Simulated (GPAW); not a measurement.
# Core-hole calculation of the Al K edge in AlAs (F-43m), part 2 of 3

Aim: the dependence of the Al K near-edge features of AlAs (F-43m) on volume.

GPAW 26.7.0; X-ray absorption from dipole matrix elements to empty bands, plane-wave PAW PBE.

So far. Step 2 (Ground state of the crystal): The mesh shows a gap of 1.43 eV, so the hole is first treated in a charged cell, without the excited electron.

### 4. Spectrum with FCH, Al atom 2

The holes are 5.7 Å apart. In GPAW the data set carries the hole's charge, so charge=0 means a charged cell and charge=-1 a neutral one. The excited electron is left out and a uniform background balances the charge. After the field has converged, empty bands are computed with the density fixed and the dipole matrix elements are summed.

The absorber has 4 As at 2.45 Å (tetrahedral, site symmetry -43m).

The input, xas.py:

```python
import numpy as np
from ase import Atoms
from ase.parallel import parprint, paropen
from gpaw import GPAW, PW, FermiDirac, Mixer, MixerDif, setup_paths
from gpaw.test import gen
setup_paths.insert(0, '.')
gen('Al', name='fch1s', xcname='PBE', corehole=(1, 0, 1), write_xml=True)
from gpaw.mpi import world
world.barrier()

atoms = Atoms('As4Al4',
    cell=[[0, 0, 5.6608],
     [5.6608, 0, 0],
     [0, 5.6608, 0]],
    scaled_positions=[[0.75, 0.75, 0.75],
     [0.75, 0.25, 0.25],
     [0.25, 0.25, 0.75],
     [0.25, 0.75, 0.25],
     [0, 0, 0],
     [0, 0.5, 0.5],
     [0.5, 0.5, 0],
     [0.5, 0, 0.5]],
    pbc=True)
atoms.calc = calc = GPAW(legacy_gpaw=True, mode=PW(430, force_complex_dtype=True), xc='PBE', setups={4: 'fch1s'},
    kpts={'size': (3, 3, 3), 'gamma': True}, occupations=FermiDirac(0.02),
    charge=0, mixer=Mixer(0.1, 5, 50), maxiter=150,
    convergence={'density': 0.0001, 'eigenstates': 1e-6}, txt='scf.txt')
energy = atoms.get_potential_energy() + calc.get_reference_energy()
ef = calc.get_fermi_level()
out = dict(energy=energy, fermi=ef, forces=atoms.get_forces().tolist())
parprint(f'all-electron energy {energy:.4f} eV, Fermi level {ef:.4f} eV')
ev = np.array([[calc.get_eigenvalues(k, s) for k in range(len(calc.get_ibz_k_points()))] for s in range(calc.get_number_of_spins())])
out['homo'], out['lumo'], out['counts'] = ev[ev < ef].max(), ev[ev > ef].min(), sorted(set((ev < ef).sum((0, 2)).tolist()))
out['filled'] = (ev[:, 0] < ef).sum(1).tolist()

from ase.units import Ha
from gpaw.xas import dipole_matrix_elements
nb = int(calc.get_number_of_electrons() / 2) + 111
top, nb = nb, nb + 8 + nb // 12
nscf = calc.fixed_density(kpts={'size': (4, 4, 4), 'gamma': True}, nbands=nb,
    convergence={'bands': top, 'eigenstates': 5e-3}, maxiter=60, txt='nscf.txt')
cell = atoms.cell.array
ops = [cell.T @ U.T @ np.linalg.inv(cell.T) for U in nscf.wfs.kd.symmetry.op_scc]
filled = [16]  # bands filled in the ground state, by spin
E = np.arange(-6, 34, 0.1)
fwhm = np.interp(E, [4, 25], [0.9, 3.5])
Y, X, zero, highest = 0, 0, 1e9, 1e9
for spin in range(nscf.get_number_of_spins()):
    wfs = nscf.wfs
    mine = wfs.bd.get_slice()  # this rank's bands
    A = dipole_matrix_elements(wfs.setups[4])
    eps = np.zeros((wfs.kd.nibzkpts, nb))
    d = np.zeros((3, A.shape[1], wfs.kd.nibzkpts, nb), complex)
    for kpt in wfs.kpt_u:
        if kpt.s == spin and 4 in kpt.P_ani:
            eps[kpt.k, mine] = kpt.eps_n * Ha
            d[:, :, kpt.k, mine] = (kpt.weight * wfs.nspins / 2) ** 0.5 * np.inner(A, kpt.P_ani[4])
    world.sum(eps)
    world.sum(d)
    T = np.einsum('amkn,bmkn->abkn', d, d.conj()).real
    T = sum(np.einsum('ai,ijkn,bj->abkn', R, T, R) for R in ops) / len(ops)
    empty = np.ones_like(eps, bool) & (np.arange(nb) >= filled[spin])
    zero, highest = min(zero, eps[empty].min()), min(highest, eps[:, top - 1].min())
    lines = [(eps, T, empty)] if spin == 0 else lines + [(eps, T, empty)]
for eps, T, empty in lines:
    f = np.einsum('aakn->akn', T).reshape(3, -1)
    x = eps.ravel() - zero
    w = np.interp(x, E, fwhm) / 2.35482
    g = np.exp(-0.5 * ((E[:, None] - x) / w) ** 2) / (w * (2 * np.pi) ** 0.5)
    Y = Y + (f * empty.ravel()) @ g.T
    X = X + (f * ~empty.ravel()) @ g.T
out.update(E=E.round(2).tolist(), xas=Y.tolist(), xes=X.tolist(), zero=zero, valid=highest - zero, nk=len(eps), nb=nb)
for i in range(0, len(E), 10):
    parprint(f'{E[i]:7.2f}', *(f'{v:10.3e}' for v in Y[:, i]))
import json
with paropen('out.json', 'w') as f:
    json.dump(out, f)
```

Command:

```
OMP_NUM_THREADS=1 mpirun -n 4 gpaw python xas.py
```

Numbers of over 12 decimals in the logs are rounded to 6 here.

Output:

```text
Input parameters:
  convergence: {density: 0.0001,
                eigenstates: 1e-06}
  kpts: {gamma: True,
         size: (3, 3, 3)}
  maxiter: 150
  mixer: {backend: pulay,
          beta: 0.1,
          method: separate,
          nmaxold: 5,
          weight: 50}
  mode: {ecut: 430.0,
         force_complex_dtype: True,
         name: pw}
  occupations: {fixmagmom: False,
                name: fermi-dirac,
                width: 0.02}
  setups: {4: fch1s}
  xc: PBE

Initialize ...

[... PAW data sets ...]

Reference energy: -270845.383253  # eV

Spin-paired calculation

[... convergence settings ...]
Symmetries present (total): 24
  [... symmetry matrices ...]

27 k-points: 3 x 3 x 3 Monkhorst-Pack grid
4 k-points in the irreducible part of the Brillouin zone
       k-points in crystal coordinates                weights
   0:     0.00000000    0.00000000    0.00000000          1/27
   1:     0.33333333    0.00000000    0.00000000          6/27
   2:     0.33333333    0.33333333    0.00000000         12/27
   3:     0.33333333    0.33333333    0.33333333          8/27

Wave functions: Plane wave expansion
  Cutoff energy: 430.000 eV
  Number of coefficients (min, max): 3659, 3743
  Pulay-stress correction: 0.000000 eV/Ang^3 (de/decut=0.000000)
  Using FFTW library
  Wavefunction extrapolation:
    Improved wavefunction reuse through dual PAW basis

Occupation numbers: Fermi-Dirac:
  width: 0.0200  # eV

Eigensolver
   Davidson(niter=2)

Densities:
  Coarse grid: 28*28*28 grid
  Fine grid: 56*56*56 grid
  Total Charge: 1.000000

Density mixing:
  Method: separate
  Backend: pulay
  Linear mixing parameter: 0.1
  old densities: 5
  Width of damping distribution: 1.1
  Damping of long wavelength oscillations: 50

[... Hamiltonian set-up ...]
Number of atoms: 8
Number of atomic orbitals: 32
Number of bands in calculation: 24
Number of valence electrons: 32
Bands to converge: occupied

... initialized

Initializing position-dependent things.

Density initialized from atomic densities
Creating initial wave functions:
  24 bands from LCAO basis set

                    As
           As
         Al
             As
              Al
                  As
                Al
       Al

Atomic positions and initial magnetic moments

Positions:
   0 As     4.245600    4.245600    4.245600    ( 0.0000,  0.0000,  0.0000)
   1 As     1.415200    1.415200    4.245600    ( 0.0000,  0.0000,  0.0000)
   2 As     1.415200    4.245600    1.415200    ( 0.0000,  0.0000,  0.0000)
   3 As     4.245600    1.415200    1.415200    ( 0.0000,  0.0000,  0.0000)
   4 Al     0.000000    0.000000    0.000000    ( 0.0000,  0.0000,  0.0000)
   5 Al     2.830400    2.830400    0.000000    ( 0.0000,  0.0000,  0.0000)
   6 Al     2.830400    0.000000    2.830400    ( 0.0000,  0.0000,  0.0000)
   7 Al     0.000000    2.830400    2.830400    ( 0.0000,  0.0000,  0.0000)

Unit cell:
           periodic     x           y           z      points  spacing
  1. axis:    yes    0.000000    0.000000    5.660800    28     0.2022
  2. axis:    yes    5.660800    0.000000    0.000000    28     0.2022
  3. axis:    yes    0.000000    5.660800    0.000000    28     0.2022

  Lengths:   5.660800   5.660800   5.660800
  Angles:   90.000000  90.000000  90.000000

Effective grid spacing dv^(1/3) = 0.2022

iter:   1   -53.045244
iter:   2   -52.024552   -2.02  -0.76
iter:   3   -51.239324   -1.60  -0.83
iter:   4   -51.247448   -2.64  -1.03
iter:   5   -51.259461   -2.63  -1.27
iter:   6   -51.255656c  -3.15  -1.84
iter:   7   -51.250773c  -3.01  -2.01
iter:   8   -51.246317c  -3.37  -2.09
iter:   9   -51.242967c  -4.22  -2.25
iter:  10   -51.242967c  -5.64  -3.28
iter:  11   -51.242963c  -7.09c -3.43
iter:  12   -51.242963c  -7.08c -3.53
iter:  13   -51.242962c  -7.58c -3.67
iter:  14   -51.242963c  -7.80c -3.83
iter:  15   -51.242963c  -8.36c -4.06c

Converged after 15 iterations.

Dipole moment: (-0.000000, -0.000000, -0.000000) |e|*Ang

Energy contributions relative to reference atoms: (reference = -270845.383253)

Kinetic:        +44.718510
Potential:      -54.638293
External:        +0.000000
XC:             -41.247550
Entropy (-ST):   -0.000000
Local:           -0.075631
SIC:             +0.000000
--------------------------
Free energy:    -51.242963
Extrapolated:   -51.242963

Showing only first 2 kpts
 Kpt  Band  Eigenvalues  Occupancy
  0    14      4.26209    2.00000
  0    15      4.26209    2.00000
  0    16      5.31893    0.00000
  0    17      5.73974    0.00000

  1    14      3.47327    2.00000
  1    15      3.47327    2.00000
  1    16      5.97868    0.00000
[...]
Fermi level: 4.74812

Gap: 1.057 eV
Transition (v -> c):
  (s=0, k=0, n=15, [0.00, 0.00, 0.00]) -> (s=0, k=0, n=16, [0.00, 0.00, 0.00])
No difference between direct/indirect transitions

Forces in eV/Ang:
  0 As    0.29437    0.29437    0.29437
  1 As   -0.29437   -0.29437    0.29437
  2 As   -0.29437    0.29437   -0.29437
  3 As    0.29437   -0.29437   -0.29437
  4 Al    0.00000   -0.00000    0.00000
  5 Al   -0.00000    0.00000   -0.00000
  6 Al    0.00000   -0.00000   -0.00000
  7 Al   -0.00000   -0.00000    0.00000
Scalar-relativistic atomic PBE calculation for Al (Aluminium, Z=13)
Core hole in 1s state (1s occupation: 1.0)
450 radial gridpoints.
|------------------------------------------------|
|------------------------------------------------|
[... the atom generator's iteration count ...]

Energy contributions:
-------------------------
Kinetic:     +184.765236
XC:           -14.896209
Potential:   -354.468924
-------------------------
Total:       -184.599897

state      eigenvalue         ekin         rmax
-----------------------------------------------
1s^1.0 :   -60.636300    82.700333        0.077
2s^2.0 :    -5.219564    12.417049        0.471
2p^6.0 :    -3.893803    12.090812        0.390
3s^2.0 :    -0.681863     1.698318        1.791
3p^1.0 :    -0.434383     1.289297        2.020
-----------------------------------------------
(units: Bohr and Hartree)

Generating PAW setup
Kinetic energy of the core from tauc = 180.397025
Cutoffs:
rc(s)=2.050
rc(p)=2.050
rc(d)=2.050
rc(vbar)=1.845
rc(comp)=2.050
rc(nct)=2.050

Kinetic energy of the core states: 180.079303
Charge: 1.0
Core electrons: 9.0
Valence electrons: 3.0
Pseudo-core charge: 0.164936
Shape function alpha=2.380
Pseudo-electron charge 3.417904
state    eigenvalue         norm
--------------------------------
3s(2) :    -0.681863     1.122160
*s    :     0.318137
3p(1) :    -0.434383     1.008647
*p    :     0.565617
*d    :     0.000000
--------------------------------

Diagonalizing with gridspacing h=0.050

state   all-electron     PAW
-------------------------------
3s:      -0.681863    -0.682021
3p:      -0.434383    -0.434559
*d:                   -0.135907
*f:                   -0.021975
-------------------------------
all-electron energy -270896.6262 eV, Fermi level 4.7481 eV
[...]
31.00  6.069e-06  6.069e-06  6.069e-06
  32.00  5.912e-06  5.912e-06  5.912e-06
  33.00  5.640e-06  5.640e-06  5.640e-06
```

Wall time 24 s (4 MPI ranks of Arm Neoverse V2, shared host); peak memory 0.24 GiB; 95 s of CPU time.

The Al K spectrum, Al atom 2, full core hole (charged cell) (energy from the lowest empty level; intensity scaled to a mean of 1 over the first 20 eV):

| E (eV) | intensity |
| --- | --- |
| -2.0 | 0.00 |
| -1.0 | 0.00 |
| 0.0 | 0.04 |
| 1.0 | 0.74 |
| 2.0 | 1.52 |
| 3.0 | 1.85 |
| 4.0 | 2.45 |
| 5.0 | 1.03 |
| 6.0 | 0.71 |
| 7.0 | 1.12 |
| 8.0 | 0.67 |
| 9.0 | 0.80 |
| 10.0 | 0.88 |
| 11.0 | 1.08 |
| 12.0 | 1.23 |
| 13.0 | 1.18 |
| 14.0 | 0.85 |
| 15.0 | 0.60 |
| 16.0 | 0.67 |
| 17.0 | 0.76 |
| 18.0 | 0.76 |
| 19.0 | 0.74 |
| 20.0 | 0.75 |
| 21.0 | 0.74 |
| 22.0 | 0.69 |
| 23.0 | 0.65 |
| 24.0 | 0.66 |
| 25.0 | 0.70 |
| 26.0 | 0.73 |
| 27.0 | 0.74 |
| 28.0 | 0.74 |
| 29.0 | 0.76 |
| 30.0 | 0.81 |

Main maxima below 24 eV (height): 2.1 eV (1.53), 3.7 eV (2.68), 7.0 eV (1.12), 12.1 eV (1.23) and 17.5 eV (0.77). A K edge sees empty p states on the absorber.

The hole costs E(hole) − E(ground) = 1566.31 eV, and the lowest empty level of the hole cell on the spectrum's mesh lies at 5.06 eV, which puts the zero at 1571.37 eV. One term is added: -13.99 eV, since the hole is spin-paired here and a spin-polarised one costs that much less in the free atom (computed apart). The photon energy is then 1557.38 eV. The tabulated edge of the element is 1559 eV. The functional and the charged cell's background leave an error of a few eV in such absolute values.

### 5. Reference energy of the supercell

The cell changes for the next run, so it gets a reference energy of its own.

The cell differs from the one that the last finished run ended in (a 5.661 → 5.545 Å, b 5.661 → 5.545 Å, c 5.661 → 5.545 Å).

The input, scf.py:

```python
import numpy as np
from ase import Atoms
from ase.parallel import parprint, paropen
from gpaw import GPAW, PW, FermiDirac, Mixer, MixerDif, setup_paths
from gpaw.test import gen
setup_paths.insert(0, '.')
gen('Al', name='nch1s', xcname='PBE', corehole=(1, 0, 0), write_xml=True)
from gpaw.mpi import world
world.barrier()

atoms = Atoms('As4Al4',
    cell=[[0, 0, 5.54524104],
     [5.54524104, 0, 0],
     [0, 5.54524104, 0]],
    scaled_positions=[[0.75, 0.75, 0.75],
     [0.75, 0.25, 0.25],
     [0.25, 0.25, 0.75],
     [0.25, 0.75, 0.25],
     [0, 0, 0],
     [0, 0.5, 0.5],
     [0.5, 0.5, 0],
     [0.5, 0, 0.5]],
    pbc=True)
atoms.calc = calc = GPAW(legacy_gpaw=True, mode=PW(430, force_complex_dtype=True), xc='PBE', setups={4: 'nch1s'},
    kpts={'size': (3, 3, 3), 'gamma': True}, occupations=FermiDirac(0.02),
    charge=0, mixer=Mixer(0.1, 5, 50), maxiter=150,
    convergence={'density': 0.0001, 'eigenstates': 1e-6}, txt='scf.txt')
energy = atoms.get_potential_energy() + calc.get_reference_energy()
ef = calc.get_fermi_level()
out = dict(energy=energy, fermi=ef, forces=atoms.get_forces().tolist())
parprint(f'all-electron energy {energy:.4f} eV, Fermi level {ef:.4f} eV')
ev = np.array([[calc.get_eigenvalues(k, s) for k in range(len(calc.get_ibz_k_points()))] for s in range(calc.get_number_of_spins())])
out['homo'], out['lumo'], out['counts'] = ev[ev < ef].max(), ev[ev > ef].min(), sorted(set((ev < ef).sum((0, 2)).tolist()))
out['filled'] = (ev[:, 0] < ef).sum(1).tolist()
import json
with paropen('out.json', 'w') as f:
    json.dump(out, f)
```

Command:

```
OMP_NUM_THREADS=1 mpirun -n 4 gpaw python scf.py
```

Output:

```text
Input parameters:
  convergence: {density: 0.0001,
                eigenstates: 1e-06}
  kpts: {gamma: True,
         size: (3, 3, 3)}
  maxiter: 150
  mixer: {backend: pulay,
          beta: 0.1,
          method: separate,
          nmaxold: 5,
          weight: 50}
  mode: {ecut: 430.0,
         force_complex_dtype: True,
         name: pw}
  occupations: {fixmagmom: False,
                name: fermi-dirac,
[...]
3s(2) :    -0.284901     1.047805
*s    :     0.715099
3p(1) :    -0.099662     0.998886
*p    :     0.900338
*d    :     0.000000
--------------------------------

Diagonalizing with gridspacing h=0.050

state   all-electron     PAW
-------------------------------
3s:      -0.284901    -0.284982
3p:      -0.099662    -0.099717
*d:                    0.026616
*f:                    0.063447
-------------------------------
all-electron energy -272462.5601 eV, Fermi level 5.3471 eV
[key lines of the parts left out:]
Converged after 13 iterations.
Dipole moment: (-0.000000, -0.000000, -0.000000) |e|*Ang
Free energy:    -36.972397
Fermi level: 5.34708
```

Wall time 5.5 s (4 MPI ranks); peak memory 0.2 GiB.

Reference energy: -272462.560 eV with the cores included.

### 6. Spectrum with FCH, Al atom 2

Shorter bonds are expected to push antibonding states and scattering resonances up, and longer ones down; the cell is scaled to test that.

Changed against the first core-hole run: volume scale from 1 to 0.94.

xas.py, as its differences from that of step 4:

```diff
@@ -11,5 +11,5 @@
 atoms = Atoms('As4Al4',
-    cell=[[0, 0, 5.6608],
-     [5.6608, 0, 0],
-     [0, 5.6608, 0]],
+    cell=[[0, 0, 5.54524104],
+     [5.54524104, 0, 0],
+     [0, 5.54524104, 0]],
     scaled_positions=[[0.75, 0.75, 0.75],
@@ -37,3 +37,3 @@
 from gpaw.xas import dipole_matrix_elements
-nb = int(calc.get_number_of_electrons() / 2) + 111
+nb = int(calc.get_number_of_electrons() / 2) + 104
 top, nb = nb, nb + 8 + nb // 12
```

Command:

```
OMP_NUM_THREADS=1 mpirun -n 4 gpaw python xas.py
```

Output:

```text
Input parameters:
  convergence: {density: 0.0001,
                eigenstates: 1e-06}
  kpts: {gamma: True,
         size: (3, 3, 3)}
  maxiter: 150
  mixer: {backend: pulay,
          beta: 0.1,
          method: separate,
          nmaxold: 5,
          weight: 50}
  mode: {ecut: 430.0,
         force_complex_dtype: True,
         name: pw}
  occupations: {fixmagmom: False,
                name: fermi-dirac,
[...]
*p    :     0.565617
*d    :     0.000000
--------------------------------

Diagonalizing with gridspacing h=0.050

state   all-electron     PAW
-------------------------------
3s:      -0.681863    -0.682021
3p:      -0.434383    -0.434559
*d:                   -0.135907
*f:                   -0.021975
-------------------------------
all-electron energy -270896.9533 eV, Fermi level 5.3313 eV
[...]
32.00  6.039e-06  6.039e-06  6.039e-06
  33.00  5.869e-06  5.869e-06  5.869e-06
[key lines of the parts left out:]
Converged after 15 iterations.
Dipole moment: (-0.000000, -0.000000, -0.000000) |e|*Ang
Free energy:    -51.570002
Fermi level: 5.33126
```

It took 25 s on 4 MPI ranks; peak memory 0.23 GiB.

| E (eV) | first run | this run |
| --- | --- | --- |
| -2.0 | 0.00 | 0.00 |
| -1.0 | 0.00 | 0.00 |
| 0.0 | 0.04 | 0.08 |
| 1.0 | 0.74 | 0.79 |
| 2.0 | 1.52 | 1.38 |
| 3.0 | 1.85 | 1.87 |
| 4.0 | 2.45 | 2.22 |
| 5.0 | 1.03 | 1.02 |
| 6.0 | 0.71 | 0.67 |
| 7.0 | 1.12 | 1.10 |
| 8.0 | 0.67 | 0.72 |
| 9.0 | 0.80 | 0.75 |
| 10.0 | 0.88 | 0.86 |
| 11.0 | 1.08 | 0.97 |
| 12.0 | 1.23 | 1.21 |
| 13.0 | 1.18 | 1.27 |
| 14.0 | 0.85 | 1.07 |
| 15.0 | 0.60 | 0.71 |
| 16.0 | 0.67 | 0.66 |
| 17.0 | 0.76 | 0.74 |
| 18.0 | 0.76 | 0.77 |
| 19.0 | 0.74 | 0.74 |
| 20.0 | 0.75 | 0.73 |
| 21.0 | 0.74 | 0.74 |
| 22.0 | 0.69 | 0.71 |
| 23.0 | 0.65 | 0.66 |
| 24.0 | 0.66 | 0.63 |
| 25.0 | 0.70 | 0.65 |
| 26.0 | 0.73 | 0.70 |
| 27.0 | 0.74 | 0.74 |
| 28.0 | 0.74 | 0.74 |
| 29.0 | 0.76 | 0.73 |
| 30.0 | 0.81 | 0.75 |

Against the first run the r.m.s. difference is 8 %. The highest intensity below 16 eV goes from 3.7 eV (2.68) to 3.7 eV (2.49).

The photon energy of the zero moves by +0.07 eV.

### 7. Supercell without a hole, the energy reference

The cell changes for the next run, so it gets a reference energy of its own.

The cell differs from the one that the last finished run ended in (a 5.545 → 5.604 Å, b 5.545 → 5.604 Å, c 5.545 → 5.604 Å).

scf.py, as its differences from that of step 5:

```diff
@@ -11,5 +11,5 @@
 atoms = Atoms('As4Al4',
-    cell=[[0, 0, 5.54524104],
-     [5.54524104, 0, 0],
-     [0, 5.54524104, 0]],
+    cell=[[0, 0, 5.60361629],
+     [5.60361629, 0, 0],
+     [0, 5.60361629, 0]],
     scaled_positions=[[0.75, 0.75, 0.75],
```

Command:

```
OMP_NUM_THREADS=1 mpirun -n 4 gpaw python scf.py
```

Output:

```text
Input parameters:
  convergence: {density: 0.0001,
                eigenstates: 1e-06}
  kpts: {gamma: True,
         size: (3, 3, 3)}
  maxiter: 150
  mixer: {backend: pulay,
          beta: 0.1,
          method: separate,
          nmaxold: 5,
          weight: 50}
  mode: {ecut: 430.0,
         force_complex_dtype: True,
         name: pw}
  occupations: {fixmagmom: False,
                name: fermi-dirac,
[...]
3s(2) :    -0.284901     1.047805
*s    :     0.715099
3p(1) :    -0.099662     0.998886
*p    :     0.900338
*d    :     0.000000
--------------------------------

Diagonalizing with gridspacing h=0.050

state   all-electron     PAW
-------------------------------
3s:      -0.284901    -0.284982
3p:      -0.099662    -0.099717
*d:                    0.026616
*f:                    0.063447
-------------------------------
all-electron energy -272462.7976 eV, Fermi level 5.0506 eV
[key lines of the parts left out:]
Converged after 13 iterations.
Dipole moment: (0.000000, 0.000000, -0.000000) |e|*Ang
Free energy:    -37.209954
Fermi level: 5.05063
```

Wall time 5.1 s (4 MPI ranks); peak memory 0.2 GiB; 20 s of CPU time.

Reference energy: -272462.798 eV with the cores included.

(Continued in part 3 of 3.)

[Banner, clock and machine lines of the logs are left out without a mark of their own.]

[Logs are printed without paths, hosts, clocks, repeated set-up lines and the standing remarks that a program may print on its own settings, such as how far it seeks lower states.]

[Hosts, paths, dates, database ids (printed as entryN), source tags and the programs' standing remarks are cut or masked in the printed files.]

[Lists of maxima count a maximum above −3 eV only where it reaches 4 % of the highest in the window and stands out from its surroundings by 2 % of it (1.5 % where it reaches 55 %); shoulders and weaker maxima are passed over, and of the rest the first, up to two pre-edge ones and the few strongest are named.]
